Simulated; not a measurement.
# BP (F-43m): Fe_B, q = 0, part 2 of 2

Wanted: the geometry of Fe_B at charge 0 in BP (F-43m), and the states that it brings. We take a cell of 54 host atoms with 1 B taken out and 1 Fe put in.

Plane-wave PAW DFT, r2SCAN; relaxation and single points of a defect supercell.

So far: The structure; Geometry, r2SCAN.

**3. Single point on the relaxed structure**

Level of this step: plane-wave PAW DFT, r2SCAN; single point of a neutral defect supercell on the structure relaxed with r2SCAN; PAW set soft_1.

This run also reports how far each state near the gap is spread, and the spin density at the nuclei.

q0_M5.point/input.yaml reads:

```yaml
crystal:
  checkpoint: "../q0_M5.relax.run"
  host: checkpoint
basis:
  ecutwfc: 500
  xc_grid: 2
hamiltonian:
  xc: r2scan
  pseudopotentials: { kind: paw, paw: { folder: soft_1 } }
kpoints:
  mp_grid: { grid: [2, 2, 2], shift: [0.5, 0.5, 0.5] }
magnetization:
  spin_polarized: true
  initial_magnetization: 5
  spin_locking: { lock_magnetization: hard }
scf:
  occupations: { method: fixed }
  max_iter: 100
output:
  forces: true
  eigenvalues: true
  charged_corrections:
    epsilon: 9.31
    static_epsilon: 9.42
    defect_position: [0.666667, 0.333333, 0.666667]
  eigenstates: { localisation: true }
  populations: true
  efg: {}
checkpoint:
  read: "../q0_M5.relax.run"
  write: "../q0_M5.point.run"
  compress: false
  write_wavefunctions: false
  write_every: 100000
```

Run with:

```sh
$ dft run input.yaml --threads 4 --pin off --max-ram 7536MiB --backend cpu --events-out ev --progress --plain --runs-dir out
```

Numbers of over 12 decimals in the logs are rounded to 6 here.

Log:

```text
[...]
crystal.checkpoint: the structure is that of <dir>, a `relax` run, at its step 5: its result, under r2scan at a charge of 0 e; 54 atoms read, 1 with a starting moment; crystal.structure_sha256 for this input is
[...]
Crystal: 54 atoms, lattice volume = 630.129 Å³
Basis set: ecut = 500 eV, 16049 PW (Γ), exchange–correlation on 144×144×144 points (8 copies of the dense FFT grid, shifted against one another)
Bands: 171, of which v1, the nominal top of the filled ones, is band 115 counted from 1 (114 counted from 0)
Symmetry: 1 space group operations
[...]
k-points: 4 of 8 (time reversal used)
[...]
Stability of the state it starts from, as read at its close in the collinear treatment: not read, because the mixer in use, unlike msr1, does not test its closes by its own steps (another_mixer); its run was given moments
Starting moments: Σ|m| = 5 μB on 1 of 54 sites; this step starts from the density that it was given
[...]
SCF iter   1: F=—  HF=-29075.815080 eV  |F-HF|=—  |Δ(HF+E_count)|=         —  Δρ=7.27e-7 (↑6.87e-7 ↓7.27e-7)  dr2=1.12e-8  dr2_τ=6.11e-11  dr2_m=1.08e-10  M=5.000 μB ∫|m|=5.063 μB  β_m=1.20  ethr=1.55e-11  ⟨swp⟩=3.5  Hψ=3250  notcnv=0
[...]
SCF iter   2: F=-29075.815080 eV  HF=-29075.815080 eV  |F-HF|=4.05e-9  |Δ(HF+E_count)|=   3.51e-9  Δρ=5.73e-7 (↑5.49e-7 ↓5.73e-7)  dr2=6.97e-9  dr2_τ=3.52e-11  dr2_m=1.53e-11  M=5.000 μB ∫|m|=5.063 μB  ethr=4.91e-12  ⟨swp⟩=2.5  Hψ=2322  notcnv=0
SCF 1 converged in 2 iterations: F = -29075.815080 eV  dr2 = 6.97e-9
[...]
this state was not tested for a lower state beside it, because the mixer in use, unlike msr1, does not test its closes by its own steps (another_mixer; see scf.mixing.algorithm and scf.lower_state_search)
SCF converged after 2 iterations
Magnetization: 5.0000 μB (117.0000 up, 112.0000 down)
Absolute magnetization: 5.0633 μB (∫|ρ↑−ρ↓|, with the PAW one-centre terms)
[...]
Per-site moments (μB) at R_I (Å): [(0.000246491, 0.809371), (0.019071, 0.797596), (0.000175684, 0.809441), [... 51 left out ...]
Free energy (F): -29075.815080 eV
[...]
Internal energy: -29075.815080 eV  (E = F + TS)
E sigma→0 (E₀):  -29075.815080 eV
Fermi energy:    10.091034 (↑ 10.108722, ↓ 9.026398) eV
[...]
--- Forces (eV/Å), atoms counted from 1 ---
  atom   1  B      0.00291902     0.00396316    -0.00192085
  atom   2  P      0.00485276     0.01714686    -0.00060043
  [... 8 atoms left out ...]
  atom  11  B      0.00130674    -0.00064515     0.00228528
  [... 10 atoms left out ...]
  atom  22  P      0.00514215     0.00371402     0.00107022
  [... 1 atom left out ...]
  atom  24  P     -0.00590981     0.00023105     0.00073751
  atom  25  B     -0.00046550     0.01081913    -0.00391538
  [... 2 atoms left out ...]
  atom  28  P      0.00107686     0.00797839     0.00376266
  [... 6 atoms left out ...]
  atom  35  B     -0.00324357    -0.00381534    -0.00288987
  [... 4 atoms left out ...]
  atom  40  P     -0.00184629    -0.00359001    -0.01318091
  [... 2 atoms left out ...]
  atom  43  B     -0.00158593     0.00271846    -0.00801476
  [... 3 atoms left out ...]
  atom  47  Fe    -0.00889124     0.00214402     0.00309873
  [... 5 atoms left out ...]
  atom  53  B      0.00299253    -0.00392810     0.00296107
  [... 1 atom left out ...]
  max |Σ_I F_I| component: 2.12e-3 eV/Å
--- PAW observables at the nuclei: V_zz in 10²¹ V/m², potentials from the cell's mean, atoms counted from 1 ---
  [... 20 lines on atoms farther from the defect left out ...]
  atom  11  B  V_zz =    -0.119056   η = 0.5447   by run symmetry: allowed
            electrostatic potential = -326.148284 V   contact ρ = 485.080937 e/Å³   contact ρ_s (e/Å³): all electrons +0.088811, valence +0.101948
  [... 20 lines on atoms farther from the defect left out ...]
  atom  22  P  V_zz =    -4.270358   η = 0.0021   by run symmetry: allowed
[...]
atom  24  P  V_zz =    -4.599261   η = 0.0294   by run symmetry: allowed
[...]
atom  25  B  V_zz =    -0.121810   η = 0.4191   by run symmetry: allowed
[...]
atom  28  P  V_zz =    -4.596558   η = 0.0325   by run symmetry: allowed
[...]
atom  35  B  V_zz =    -0.123391   η = 0.4239   by run symmetry: allowed
[...]
atom  40  P  V_zz =    -4.589225   η = 0.0259   by run symmetry: allowed
[...]
atom  43  B  V_zz =    -0.118759   η = 0.5711   by run symmetry: allowed
[...]
atom  47  Fe V_zz =    -0.207993   η = 0.2746   by run symmetry: allowed
[...]
atom  53  B  V_zz =    -0.117941   η = 0.5558   by run symmetry: allowed
[...]
--- Band table (eV; the first three rows and the last of 8) ---
[...]
[... further k-points left out ...]
--- Löwdin populations: 54 sites ---
  site symbol       q [e]    m [muB]
     0      B      3.6354     0.0005
     1      P      4.2736     0.0353
  [... 8 atoms left out ...]
    10      B      3.6482     0.0313
  [... 10 atoms left out ...]
    21      P      4.6448     0.2315
  [... 1 atom left out ...]
    23      P      4.6517     0.2309
    24      B      3.6475     0.0310
  [... 2 atoms left out ...]
    27      P      4.6515     0.2307
  [... 6 atoms left out ...]
    34      B      3.6476     0.0310
  [... 4 atoms left out ...]
    39      P      4.6517     0.2309
  [... 2 atoms left out ...]
    42      B      3.6484     0.0313
  [... 3 atoms left out ...]
    46     Fe     15.0745     3.2490
  [... 5 atoms left out ...]
    52      B      3.6483     0.0313
  [... 1 atom left out ...]
  spilling = 0.008652 (of n_electrons = 229.000000)
```

It took 95 s on 4 threads of Arm Neoverse N1, shared host; peak memory 3.1 GiB; 6.2 min of CPU time.

From eigenstates.tsv, first k-point; energies on the run's zero. The participation number counts the atoms that a state is spread over, of 54; bands count from 0.

| spin | band | energy (eV) | occupation | participation | largest share on | share |
| --- | --- | --- | --- | --- | --- | --- |
| down | 106 | 7.906 | 1.00 | 45.4 | B5 | 0.03 |
| down | 107 | 8.246 | 1.00 | 41.4 | Fe47 | 0.08 |
| down | 108 | 8.247 | 1.00 | 41.3 | Fe47 | 0.08 |
| down | 109 | 8.378 | 1.00 | 41.2 | Fe47 | 0.09 |
| down | 110 | 9.026 | 1.00 | 44.2 | Fe47 | 0.06 |
| down | 111 | 9.026 | 1.00 | 44.1 | Fe47 | 0.06 |
| down | 112 | 10.073 | 0.00 | 2.0 | Fe47 | 0.70 |
| down | 113 | 10.074 | 0.00 | 2.0 | Fe47 | 0.70 |
| down | 114 | 10.777 | 0.00 | 5.5 | Fe47 | 0.39 |
| down | 115 | 11.300 | 0.00 | 8.6 | Fe47 | 0.31 |
| down | 116 | 11.302 | 0.00 | 8.6 | Fe47 | 0.31 |
| up | 111 | 8.190 | 1.00 | 42.9 | P48 | 0.04 |
| up | 112 | 8.822 | 1.00 | 42.9 | Fe47 | 0.04 |
| up | 113 | 8.822 | 1.00 | 42.9 | Fe47 | 0.04 |
| up | 114 | 9.474 | 1.00 | 9.6 | Fe47 | 0.22 |
| up | 115 | 10.107 | 1.00 | 11.7 | Fe47 | 0.19 |
| up | 116 | 10.109 | 1.00 | 11.7 | Fe47 | 0.19 |
| up | 117 | 11.344 | 0.00 | 52.2 | P14 | 0.03 |
| up | 118 | 11.349 | 0.00 | 52.0 | P50 | 0.03 |
| up | 119 | 11.350 | 0.00 | 52.1 | P8 | 0.03 |
| up | 120 | 11.625 | 0.00 | 47.2 | P36 | 0.03 |
| up | 121 | 11.625 | 0.00 | 47.2 | P52 | 0.03 |

Under r2SCAN at the first k-point of a 2×2×2 shifted mesh, the highest filled state is spin up, spread over 12 of 54 atoms, and the lowest empty one, 0.04 eV below it, is spin down, spread over 2 of 54 atoms.

Löwdin populations of the atoms near the centre, and their excess over far atoms of the same element, which can also hold differences between inequivalent host sites (the log counts sites from 0):

| atom | distance from the centre (Å) | electrons | excess |
| --- | --- | --- | --- |
| Fe47 | 0.01 | 15.074 | - |
| P28 | 2.16 | 4.652 | 0.364 |
| P24 | 2.16 | 4.652 | 0.365 |
| P40 | 2.17 | 4.652 | 0.365 |
| P22 | 2.18 | 4.645 | 0.358 |
| B53 | 3.24 | 3.648 | 0.013 |
| B43 | 3.24 | 3.648 | 0.013 |
| B11 | 3.24 | 3.648 | 0.013 |

The largest moments in the atoms' spheres: Fe47 2.97, P24 0.06, P40 0.06, P28 0.06, P22 0.06, B51 0.02 μB.

Contact couplings A = (2/3) μ0 ge μB gN μN ρs / (2S h), for each element's most abundant magnetic isotope:

| atom | isotope | distance from the centre (Å) | contact spin density (e/Å³) | A (MHz) |
| --- | --- | --- | --- | --- |
| P20 | 31P | 4.94 | 0.449 | 24.1 |
| P4 | 31P | 4.94 | 0.449 | 24.1 |
| P34 | 31P | 4.94 | 0.449 | 24.1 |
| P16 | 31P | 4.94 | 0.421 | 22.6 |
| P2 | 31P | 4.94 | 0.421 | 22.6 |
| P32 | 31P | 4.94 | 0.420 | 22.6 |
| P22 | 31P | 2.18 | 0.337 | 18.1 |
| P40 | 31P | 2.17 | 0.332 | 17.8 |
| P28 | 31P | 2.16 | 0.330 | 17.7 |
| P24 | 31P | 2.16 | 0.328 | 17.6 |

From the caveats of place-levels on the r2SCAN run of this state at a 2×2×2 shifted mesh, each cut to its opening words:

- charge 0 (5 μB): its alignment with the host at atomic sites is doubtful: the mean over the far sites moves by +0.0527 eV from their farther parts to their nearer, more than [...]
- charge 0 (5 μB): its moments are held at its close (magnetization.spin_locking), by a field of 0.018 eV a Bohr magneton, and its energy and levels are of the state that this [...]
- charge 0 (5 μB): flagged: stability check not made

**4. What came out**

| Quantity | Value |
| --- | --- |
| charge | 0 |
| total moment | 5.00 μB, locked in the input |
| energy over the lowest state of this charge, uncorrected | 1.03 eV |
| energy gained in the first finished relaxation of this state as set up | 4.02 eV, from the randomly displaced start |
| largest displacement from the ideal sites | 0.21 Å |
| neighbours of Fe47 | P 2.17, P 2.17, P 2.17, P 2.17, B 3.23, B 3.23, B 3.23, B 3.24, B 3.24, B 3.24, B 3.24, B 3.24, B 3.24, B 3.25 Å |
| move of Fe47 off its site | 0.01 Å |
| highest filled state at the first k-point | spin up, spread over 12 of 54 atoms |
| lowest empty state at the first k-point | 0.04 eV below it, spin down, spread over 2 of 54 atoms |
| largest moment in an atom's sphere | 2.97 μB on Fe47 |
| largest contact hyperfine coupling | 24 MHz (31P, P20) |

At charge 0 the cell relaxes by 4.02 eV from its start (a figure that depends in part on that start) in its first finished relaxation; after the last one (r2SCAN) atoms stand up to 0.21 Å from the ideal sites; at the first k-point the highest filled state is spread over 12 of 54 atoms and the lowest empty one lies 0.04 eV below it. place-levels (r2SCAN) holds charge 0 at 1 μB (lowest), 3 μB (0.68 eV over the lowest) and 5 μB (1.03 eV over the lowest), and puts (+1/0) at 0.36 eV and (0/−1) at 1.29 eV above the valence top, with a gap of 1.41 eV. Another run of this charge, with another spin or start, lies 1.03 eV lower under r2SCAN at a 2×2×2 shifted mesh, so this is not the ground state. The energy fell by 4.020 eV from the randomly displaced start; against the sites as typed, P22 ends farthest off, by 0.21 Å, once the mean shift is taken out. What this leaves open: r2SCAN makes the gap too small and tends to spread out bound carriers.

[Logs are printed without paths, hosts, clocks, repeated set-up lines and the standing remarks that a program may print on its own settings, such as how far it seeks lower states.]

[Hosts, paths, dates, database ids (printed as entryN), source tags and the programs' standing remarks are cut or masked in the printed files.]

[A defect's name tells the site on which it was built; relaxed atoms can leave that site.]

[For some hosts the program warned that the k-mesh of the response run may be too coarse for force constants and the static dielectric constant; such warnings are not shown here.]
